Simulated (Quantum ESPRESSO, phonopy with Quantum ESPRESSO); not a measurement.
# NaI (Fm-3m): a volume series of phonon spectra, part 8 of 9

Wanted: mode Grüneisen parameters of NaI and a free-energy fit over volumes.

Measurements to reproduce:
- volume expansion coefficient 135 1e-6/K near room temperature (given in “Descriptors for thermal expansion in solids”, 2017, arXiv:1701.03966)

Quantum ESPRESSO 7.5; DFT PBE+D3(BJ), scalar-relativistic, plane waves, GBRV ultrasoft pseudopotentials.

So far. Step 24 (Lattice dynamics at this volume, V/V0 1.04): The time given is that of the 2 pw.x runs on displaced cells behind this step, not all of which are shown. Step 25 (Self-consistent run, V/V0 1.06): The run ends at a pressure of -0.96 GPa.

### 27. Zone-centre response

In a polar crystal the Born charges and ε∞ give the long-range dipole term that a finite supercell misses.

The input, ph.in:

```
phonons
&inputph
   prefix = 'x'
   outdir = './tmp'
   fildyn = 'x.dyn'
   tr2_ph = 1.0d-18
   epsil = .true.
/
0.000000000 0.000000000 0.000000000
```

The input, scf.in:

```
&control
   calculation = 'scf'
   prefix = 'x'
   outdir = './tmp'
   pseudo_dir = './pseudo'
   tprnfor = .true.
   tstress = .true.
/
&system
   ibrav = 0
   nat = 2
   ntyp = 2
   ecutwfc = 45.0
   ecutrho = 270.0
   occupations = 'fixed'
   nbnd = 10
   vdw_corr = 'grimme-d3'
   dftd3_version = 4
   dftd3_threebody = .false.
/
&electrons
   conv_thr = 1.0d-12
   mixing_beta = 0.7
   electron_maxstep = 100
/
ATOMIC_SPECIES
 Na     22.9898  Na.upf
 I     126.9045  I.upf
CELL_PARAMETERS angstrom
     0.000000000    3.244971282    3.244971282
     3.244971282    0.000000000    3.244971282
     3.244971282    3.244971282    0.000000000
ATOMIC_POSITIONS crystal
 Na     0.000000000   0.000000000   0.000000000
 I      0.500000000   0.500000000   0.500000000
K_POINTS automatic
 6 6 6 0 0 0
```

Command:

```console
$ OMP_NUM_THREADS=1 mpirun -n 8 ph.x -nk 8 -in ph.in > ph.out
```

The log of the run:

```text
[banner, memory and clock lines left out]
Program PHONON v.7.5

     ./tmp/x.save/

     IMPORTANT: XC functional enforced from input :
     Exchange-correlation= PBE
                           (   1   4   3   4   0   0   0)
     Any further DFT definition will be discarded
     Please, verify this is what you really want

     G-vector sticks info

     Check: negative core charge=   -0.000002
     Reading collected, re-writing distributed wavefunctions in ./tmp/

     Number and degeneracy of irreps per q-point
       N         xq(1)         xq(2)         xq(3)   N irreps
[...]
freq (    1) =       0.135052 [THz] =       4.504840 [cm-1]
     freq (    2) =       0.135052 [THz] =       4.504840 [cm-1]
     freq (    3) =       0.135052 [THz] =       4.504840 [cm-1]
     freq (    4) =       3.299347 [THz] =     110.054384 [cm-1]
     freq (    5) =       3.299347 [THz] =     110.054384 [cm-1]
     freq (    6) =       3.299347 [THz] =     110.054384 [cm-1]
 **************************************************************************

     Mode symmetry, O_h (m-3m)  point group:

     freq (   1-   3) =          4.5  [cm-1]   --> T_1u G_15  G_4- I
     freq (   4-   6) =        110.1  [cm-1]   --> T_1u G_15  G_4- I
```

Wall time 49 s (8 MPI ranks of Arm Neoverse V1, shared host).

The Born charges sum to zero within 0.0081 e; the rest is removed before use. Acoustic frequencies in this log differ from zero by the error of the sum rule, which ph.x does not impose.

### 28. Forces on a displaced cell

One atom (for the harmonic constants) or a pair of atoms (for the cubic ones) is moved by a few hundredths of an ångström; the forces on all atoms give a column of force constants. The threshold is tight because the forces are small.

System of this step: NaI. It takes space group Imm2 (No. 44, orthorhombic). Conventional cell: a = 9.178 Å, b = 12.980 Å, c = 9.178 Å, α = 90.00°, β = 90.00°, γ = 90.00°. Nearest to Na lie 6 I at 3.23 to 3.26 Å. Nearest to Na lie 6 I at 3.24 Å. Na has 6 I at 3.24 Å nearest. I has 6 Na at 3.24 Å nearest. Farther neighbours and most contacts between anions are not listed.

The input, disp-00001.in:

```
&control
   calculation = 'scf'
   prefix = 'x'
   outdir = './tmp'
   pseudo_dir = './pseudo'
   tprnfor = .true.
   disk_io = 'none'
/
&system
   ibrav = 0
   nat = 16
   ntyp = 2
   ecutwfc = 45.0
   ecutrho = 270.0
   occupations = 'fixed'
   nbnd = 66
   vdw_corr = 'grimme-d3'
   dftd3_version = 4
   dftd3_threebody = .false.
/
&electrons
   conv_thr = 1.0d-11
   mixing_beta = 0.7
   electron_maxstep = 100
/
ATOMIC_SPECIES
 Na     22.9898  Na.upf
 I     126.9045  I.upf
CELL_PARAMETERS angstrom
     0.000000000    6.489942564    6.489942564
     6.489942564    0.000000000    6.489942564
     6.489942564    6.489942564    0.000000000
ATOMIC_POSITIONS crystal
 Na     0.002179085   0.000000000   0.000000000
 Na     0.500000000   0.000000000   0.000000000
 Na     0.000000000   0.500000000   0.000000000
 Na     0.500000000   0.500000000   0.000000000
 Na     0.000000000   0.000000000   0.500000000
 Na     0.500000000   0.000000000   0.500000000
 Na     0.000000000   0.500000000   0.500000000
 Na     0.500000000   0.500000000   0.500000000
 I      0.250000000   0.250000000   0.250000000
 I      0.750000000   0.250000000   0.250000000
 I      0.250000000   0.750000000   0.250000000
 I      0.750000000   0.750000000   0.250000000
 I      0.250000000   0.250000000   0.750000000
 I      0.750000000   0.250000000   0.750000000
 I      0.250000000   0.750000000   0.750000000
 I      0.750000000   0.750000000   0.750000000
K_POINTS automatic
 3 3 3 0 0 0
```

Command:

```console
$ OMP_NUM_THREADS=1 mpirun -n 4 pw.x -nk 4 -in disp-00001.in > disp-00001.out
```

The log of the run:

```text
[banner, memory and clock lines left out]
Program PWSCF v.7.5

     Message from routine setup:
     using ibrav=0 with symmetry is DISCOURAGED, use correct ibrav instead

     G-vector sticks info

     bravais-lattice index     =            0
     lattice parameter (alat)  =      17.3442  a.u.
     unit-cell volume          =    3689.3440 (a.u.)^3
     number of atoms/cell      =           16
     number of atomic types    =            2
     number of electrons       =       128.00
[...]
atom    1 type  1   force =    -0.00000000   -0.00066794   -0.00066794
     atom    2 type  1   force =     0.00000000    0.00014407    0.00014407
     atom    3 type  1   force =     0.00012819   -0.00000348    0.00001583
[...]
atom   15 type  2   force =     0.00000127    0.00000573    0.00000573
     atom   16 type  2   force =     0.00000017   -0.00000580   -0.00000580

     Total force =     0.001131     Total SCF correction =     0.000001
     Message from routine punch:
     Nothing written, as per user request (disk_io='none')
[key lines of the parts left out:]
!    total energy              =   -1289.77075534 Ry
convergence has been achieved in  12 iterations
```

Elapsed: 2.6 min, on 4 MPI ranks.

### 29. Lattice dynamics at this volume, V/V0 1.06

This step: DFT PBE+D3(BJ), scalar-relativistic, plane waves, GBRV ultrasoft pseudopotentials (phonopy with Quantum ESPRESSO 4.10.0 / 7.5).

The job ended after 2.7 min (8 threads; 21 min of CPU time).

Phonopy, LO-TO term from ph.x's tensors. The phonon branches at the labelled points (cm⁻¹):

| point | branch 1 | branch 2 | branch 3 | branch 4 | branch 5 | branch 6 |
| --- | --- | --- | --- | --- | --- | --- |
| Γ | 0 | 0 | 0 | 110 | 110 | 167 |
| halfway | 30 | 30 | 64 | 118 | 118 | 143 |
| X | 38 | 38 | 59 | 115 | 115 | 121 |
| halfway | 39 | 46 | 58 | 114 | 119 | 122 |
| U | 43 | 54 | 59 | 110 | 124 | 128 |
| jump to K | 43 | 54 | 59 | 110 | 124 | 128 |
| halfway | 34 | 44 | 61 | 102 | 122 | 159 |
| Γ | 0 | 0 | 0 | 110 | 110 | 167 |
| halfway | 35 | 35 | 54 | 109 | 109 | 168 |
| L | 49 | 49 | 76 | 108 | 108 | 168 |
| halfway | 48 | 50 | 68 | 108 | 116 | 150 |
| W | 50 | 50 | 59 | 116 | 123 | 123 |
| halfway | 42 | 49 | 57 | 116 | 118 | 122 |
| X | 38 | 38 | 59 | 115 | 115 | 121 |

The phonon branches as a text plot (rows in cm⁻¹):

```
    165 |**                      ********************
    158 |  **                   *                    *
    151 |    *                **                      *
    144 |     **            **                         *
    137 |                  *                            *
    130 |       **        * **                           *
    123 |         **********  ***                       *********
    116 |  **************        ****                *** ********
    109 |**              ***       **********************
    102 |                   *******
     95 |
     88 |
     81 |
     74 |                                       ******
     67 |     *****        *****               *      **
     60 |          ****** *     *            **         **** ****
     53 |    *           ***     **         *       **********
     46 |              ** *******              **********  ** *
     39 |  **     ********    ** ****      ****              ****
     32 |     ****              *        **
     25 |    *                   ****      *
     18 | ***                      ***  ***
     11 | *                          *  *
      4 |*                            **
         Γ           X  U|K            Γ         L        W     X
```

No mode is imaginary beyond numerical noise along the path. The highest zone-centre mode (no LO–TO term) moved by -14.2 % for a volume change of +6.0 %.

The time given is that of the 2 pw.x runs on displaced cells behind this step, not all of which are shown.

### 30. Self-consistent run, V/V0 1.085

A tight ground state at this cell gives the energy and pressure of this member.

This step: DFT PBE+D3(BJ), scalar-relativistic, plane waves, GBRV ultrasoft pseudopotentials (Quantum ESPRESSO 7.5).

System of this step: NaI. The structure is cubic, space group Fm-3m (No. 225). The conventional cell has a = 6.541 Å, b = 6.541 Å, c = 6.541 Å, α = 90.00°, β = 90.00°, γ = 90.00°. Na has 6 I at 3.27 Å nearest. Nearest to I lie 6 Na at 3.27 Å. Farther neighbours and most contacts between anions are not listed.

Edit scf.in of step 27 so:

```diff
@@ -29,5 +29,5 @@
 CELL_PARAMETERS angstrom
-     0.000000000    3.244971282    3.244971282
-     3.244971282    0.000000000    3.244971282
-     3.244971282    3.244971282    0.000000000
+     0.000000000    3.270284093    3.270284093
+     3.270284093    0.000000000    3.270284093
+     3.270284093    3.270284093    0.000000000
 ATOMIC_POSITIONS crystal
```

Command:

```console
$ OMP_NUM_THREADS=1 mpirun -n 8 pw.x -nk 8 -in scf.in > scf.out
```

The log of the run:

```text
[banner, memory and clock lines left out]
Program PWSCF v.7.5

     Message from routine setup:
     using ibrav=0 with symmetry is DISCOURAGED, use correct ibrav instead

     G-vector sticks info

     bravais-lattice index     =            0
     lattice parameter (alat)  =       8.7398  a.u.
     unit-cell volume          =     472.0446 (a.u.)^3
     number of atoms/cell      =            2
     number of atomic types    =            2
     number of electrons       =        16.00
[...]
atom    2 type  2   force =     0.00000000    0.00000000    0.00000000

     Total force =     0.000000     Total SCF correction =     0.000000

     Computing stress (Cartesian axis) and pressure

          total   stress  (Ry/bohr**3)                   (kbar)     P=      -12.75
  -0.00008665  -0.00000000  -0.00000000          -12.75       -0.00       -0.00
  -0.00000000  -0.00008665   0.00000000           -0.00      -12.75        0.00
  -0.00000000   0.00000000  -0.00008665           -0.00        0.00      -12.75

     XML data file, charge density, pseudopotentials, collected wavefunctions
[key lines of the parts left out:]
!    total energy              =    -161.22052839 Ry
convergence has been achieved in  10 iterations
```

The job ended after 3.4 s (8 MPI ranks; 27 s of CPU time).

The run ends at a pressure of -1.27 GPa.

### 31. Ph1.085 field d3hess

The input, d3hess.in:

```
&input
   prefix = 'x'
   outdir = './tmp'
   step = 0.001
/
```

Command:

```console
$ d3hess.x -in d3hess.in > d3hess.out
```

The log of the run:

```text
[banner, memory and clock lines left out]
Program d3hess v.7.5

     ./tmp/x.save/

     IMPORTANT: XC functional enforced from input :
     Exchange-correlation= PBE
                           (   1   4   3   4   0   0   0)
     Any further DFT definition will be discarded
     Please, verify this is what you really want

     G-vector sticks info

     Check: negative core charge=   -0.000002

     Differentiation step:           0.001000000000
     DFT-D3 version:    4
     DFT-D3 threebody: F
     Using a general (and memory consuming) algorithm for any q

[...]
|H(unit cell)| =   1.3960746851032572E-007
[...]
|H(unit cell)| =   1.3960746851278429E-007
     Displacement step:    2   3  -1

 |G(force)| =   8.1681495796974181E-003  supercell gradient
 |G(force)| =   5.6894760840645191E-008  supercell gradient for atoms in the unit cell
 |G(force)| =   5.6894760840645191E-008  unit cell gradient
     Displacement step:    2   3   1

 |G(force)| =   8.1684480540425812E-003  supercell gradient
 |G(force)| =   1.0852872096441071E-007  supercell gradient for atoms in the unit cell
 |G(force)| =   1.0852872096441071E-007  unit cell gradient
 |H(unit cell)| =   1.3960746851362748E-007

     Writing Hessian on file: ./tmp/x.hess
```

Elapsed: 1.6 s, on 1 thread.

### 32. The ladder

### 33. Born charges and dielectric tensor

In a polar crystal the Born charges and ε∞ give the long-range dipole term that a finite supercell misses.

ph.in is that of step 27.

scf.in is that of step 30.

Command:

```console
$ OMP_NUM_THREADS=1 mpirun -n 8 ph.x -nk 8 -in ph.in > ph.out
```

The log of the run:

```text
[banner, memory and clock lines left out]
Program PHONON v.7.5

     ./tmp/x.save/

     IMPORTANT: XC functional enforced from input :
     Exchange-correlation= PBE
                           (   1   4   3   4   0   0   0)
     Any further DFT definition will be discarded
     Please, verify this is what you really want

     G-vector sticks info

     Check: negative core charge=   -0.000002
     Reading collected, re-writing distributed wavefunctions in ./tmp/

     Number and degeneracy of irreps per q-point
       N         xq(1)         xq(2)         xq(3)   N irreps
[...]
freq (    1) =      -0.026480 [THz] =      -0.883266 [cm-1]
     freq (    2) =      -0.026480 [THz] =      -0.883266 [cm-1]
     freq (    3) =      -0.026480 [THz] =      -0.883266 [cm-1]
     freq (    4) =       3.074028 [THz] =     102.538539 [cm-1]
     freq (    5) =       3.074028 [THz] =     102.538539 [cm-1]
     freq (    6) =       3.074028 [THz] =     102.538539 [cm-1]
 **************************************************************************

     Mode symmetry, O_h (m-3m)  point group:

     freq (   1-   3) =         -0.9  [cm-1]   --> T_1u G_15  G_4- I
     freq (   4-   6) =        102.5  [cm-1]   --> T_1u G_15  G_4- I
```

Wall time 51 s (8 MPI ranks); 6.8 min of CPU time.

ε∞:

```
3.35 0.00 0.00
0.00 3.35 0.00
0.00 0.00 3.35
```

The Born charges sum to zero within 0.0078 e; the rest is removed before use. Acoustic frequencies in this log differ from zero by the error of the sum rule, which ph.x does not impose.

### 34. Forces on a displaced cell

One atom (for the harmonic constants) or a pair of atoms (for the cubic ones) is moved by a few hundredths of an ångström; the forces on all atoms give a column of force constants. The threshold is tight because the forces are small.

System of this step: NaI. Symmetry: Imm2, No. 44, orthorhombic system. Conventional cell: a = 9.250 Å, b = 13.081 Å, c = 9.250 Å, α = 90.00°, β = 90.00°, γ = 90.00°. Na has 6 I at 3.26 to 3.28 Å nearest. Nearest to Na lie 6 I at 3.27 Å. Na has 6 I at 3.27 Å nearest. Nearest to I lie 6 Na at 3.27 Å. Farther neighbours and most contacts between anions are not listed.

Edit disp-00001.in of step 28 so:

```diff
@@ -29,7 +29,7 @@
 CELL_PARAMETERS angstrom
-     0.000000000    6.489942564    6.489942564
-     6.489942564    0.000000000    6.489942564
-     6.489942564    6.489942564    0.000000000
+     0.000000000    6.540568187    6.540568187
+     6.540568187    0.000000000    6.540568187
+     6.540568187    6.540568187    0.000000000
 ATOMIC_POSITIONS crystal
- Na     0.002179085   0.000000000   0.000000000
+ Na     0.002162218   0.000000000   0.000000000
  Na     0.500000000   0.000000000   0.000000000
```

Command:

```console
$ OMP_NUM_THREADS=1 mpirun -n 4 pw.x -nk 4 -in disp-00001.in > disp-00001.out
```

The log of the run:

```text
[banner, memory and clock lines left out]
Program PWSCF v.7.5

     Message from routine setup:
     using ibrav=0 with symmetry is DISCOURAGED, use correct ibrav instead

     G-vector sticks info

     bravais-lattice index     =            0
     lattice parameter (alat)  =      17.4795  a.u.
     unit-cell volume          =    3776.3569 (a.u.)^3
     number of atoms/cell      =           16
     number of atomic types    =            2
     number of electrons       =       128.00
[...]
atom    1 type  1   force =    -0.00000000   -0.00060331   -0.00060331
     atom    2 type  1   force =     0.00000000    0.00014193    0.00014193
     atom    3 type  1   force =     0.00012677   -0.00000364    0.00001535
[...]
atom   15 type  2   force =     0.00000094    0.00000871    0.00000871
     atom   16 type  2   force =     0.00000020   -0.00000551   -0.00000551

     Total force =     0.001024     Total SCF correction =     0.000004
     Message from routine punch:
     Nothing written, as per user request (disk_io='none')
[key lines of the parts left out:]
!    total energy              =   -1289.76421054 Ry
convergence has been achieved in  10 iterations
```

Run time: 2.4 min. Hardware: 4 MPI ranks.

### 35. Phonons, V/V0 1.085

This step: DFT PBE+D3(BJ), scalar-relativistic, plane waves, GBRV ultrasoft pseudopotentials (phonopy with Quantum ESPRESSO 4.10.0 / 7.5).

Elapsed: 2.7 min, on 8 threads; 20 min of CPU time.

(Continued in part 9 of 9.)

[Logs are printed without paths, hosts, clocks, repeated set-up lines and the standing remarks that a program may print on its own settings, such as how far it seeks lower states.]

[Hosts, paths, dates, database ids (printed as entryN), source tags and the programs' standing remarks are cut or masked in the printed files.]

[A step with changed settings may run another functional than the one named; its input shows which.]

[Pressures of single members of a volume series are the stress at the run's cutoff; with an incomplete basis they can lie off −dE/dV of the same runs, and they are not shown converged.]
